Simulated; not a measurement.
## NbC (Niobocarbide, Fm-3m): free strain along [001] against strain, fitted and tested on a withheld row

System: NbC (Niobocarbide, Fm-3m), 1 C and 1 Nb in the cell. From the study “NbC (Niobocarbide, Fm-3m) under uniaxial strain along [110]”.

Method: DFT PBEsol, scalar-relativistic, plane waves, PAW; PAW set soft_1. Settings shared by all rows: cutoff 420 eV, 16×16×16 k-mesh. The runs are without spin polarisation, although the cell has an odd electron count. The PAW files were made for PBE; the program adapts parts of them to the functional of the run, but their partial waves stay those of PBE, an approximation that was not tested in this session. Only the zone centre was solved, so an instability at another wavevector cannot show here.

Stress is positive in compression; energies are extrapolated to zero smearing, and E0 is that at rest; the edges not held and the atoms are relaxed in each cell; all runs use 16×16×16 k points and Methfessel-Paxton smearing of 0.2 eV.

Results; the value marked ? is withheld:

```csv
strain (%),free strain along [001] (%)
-4,0.3946
-3,0.3054
-2,0.2075
-1,0.1050
0,0.0000
1,-0.1021
2,?
3,-0.3113
4,-0.4356
```

Choose a law, fit it, and give the withheld free strain along [001] (strain = 2 %).

**Law.** A free edge answers a strain in proportion at first, so a cubic holds the ratio and its change. In symbols, y = c0 + c1 x + c2 x² + c3 x³, both in %, with free strain along [001] in %.

**Fit.** Least squares on 8 rows gives c0 = 0.0040126, c1 = -0.103034, c2 = -0.0013387 and c3 = -3.7291e-5.

```
strain (%)  computed       fit  computed − fit
        -4    0.3946   0.39712        -0.00252
        -3    0.3054   0.30207         0.00333
        -2    0.2075   0.20502         0.00248
        -1    0.1050   0.10575        -0.00075
         0    0.0000   0.00401        -0.00401
         1   -0.1021  -0.10040        -0.00170
         3   -0.3113  -0.31814         0.00684
         4   -0.4356  -0.43193        -0.00367
```

At zero strain the ratio is −c1 = 0.103, the Poisson ratio for this pair of directions.

**Prediction.** At strain = 2 % the law predicts -0.20771 %. The computed value is -0.2041 %, 0.00361 above the prediction (1.7 % of it). The row lies between fitted rows, so this is an interpolation. The miss is about equal to the rms residual of the fit, 0.00360.

Wall times in the study that this comes from, which may hold more runs than are used here (PBEsol, NbC, 2 atoms, k-mesh 16×16×16, cutoff 420 eV), all on 4 threads of Arm Neoverse N1, shared host:

| run | runs | wall time |
| --- | --- | --- |
| cell relaxation | 10 | 4.4 to 40 s each |
| DFPT phonons | 9 | 15 to 63 s each |

[Logs are printed without paths, hosts, clocks, repeated set-up lines and the standing remarks that a program may print on its own settings, such as how far it seeks lower states.]

[Hosts, paths, dates, database ids (printed as entryN), source tags and the programs' standing remarks are cut or masked in the printed files.]
